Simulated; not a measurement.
Rows from a G0W0 calculation on Bi2WO6 (Aea2) (G0W0 on r2SCAN, plane waves, PAW; 4×4×4 mesh, 1483 empty bands, screening to 190 eV, hard PAW files), in eV. Spin-orbit coupling is left out.

| row | k | band | start | Σx | Σc at the solution | Vxc |
| --- | --- | --- | --- | --- | --- | --- |
| A | (0.000, -0.500, -0.500) | v3 | 10.116 | -26.267 | 4.321 | -21.688 |
| B | (0.000, -0.500, -0.500) | c2 | 14.032 | -10.402 | -3.994 | -14.695 |
| C | (0.000, -0.500, -0.500) | v1 | 10.677 | -24.672 | 3.427 | -20.935 |
| D | (0.000, -0.500, -0.500) | v2 | 10.198 | -24.924 | 3.646 | -20.964 |
| E | (0.000, -0.500, -0.500) | c1 | 12.946 | -15.604 | -4.157 | -20.420 |
| F | (0.000, -0.500, -0.500) | c3 | 14.122 | -16.140 | -4.241 | -21.083 |

Give the quasiparticle energies and the shift of each level.

The quasiparticle equation reads E = start + Σx + Σc(E) − Vxc.

| row | E (eV) | shift (eV) |
| --- | --- | --- |
| A | 9.858 | −0.258 |
| B | 14.332 | +0.299 |
| C | 10.366 | −0.310 |
| D | 9.884 | −0.314 |
| E | 13.605 | +0.659 |
| F | 14.823 | +0.701 |

The gap over the computed points goes from 2.27 eV to 3.24 eV.

Limits: not at the basis limit; no spin-orbit coupling.

The run (G0W0, r2SCAN, Bi2WO6, 18 atoms, k-mesh 4×4×4, cutoff 1050 eV, 1483 empty bands, screening cutoff 190 eV, contour deformation) took 9.5 min on 1 × NVIDIA GB200 with 32 threads of Arm Neoverse V2, shared host.

[Runs of the session that timed out or met a known fault of the program may be left out.]

[Cells called generated may have been cut or substituted from an entry of the Crystallography Open Database or the Materials Project.]

[Hosts, paths, dates, database ids (printed as entryN), source tags and the programs' standing remarks are cut or masked in the printed files.]
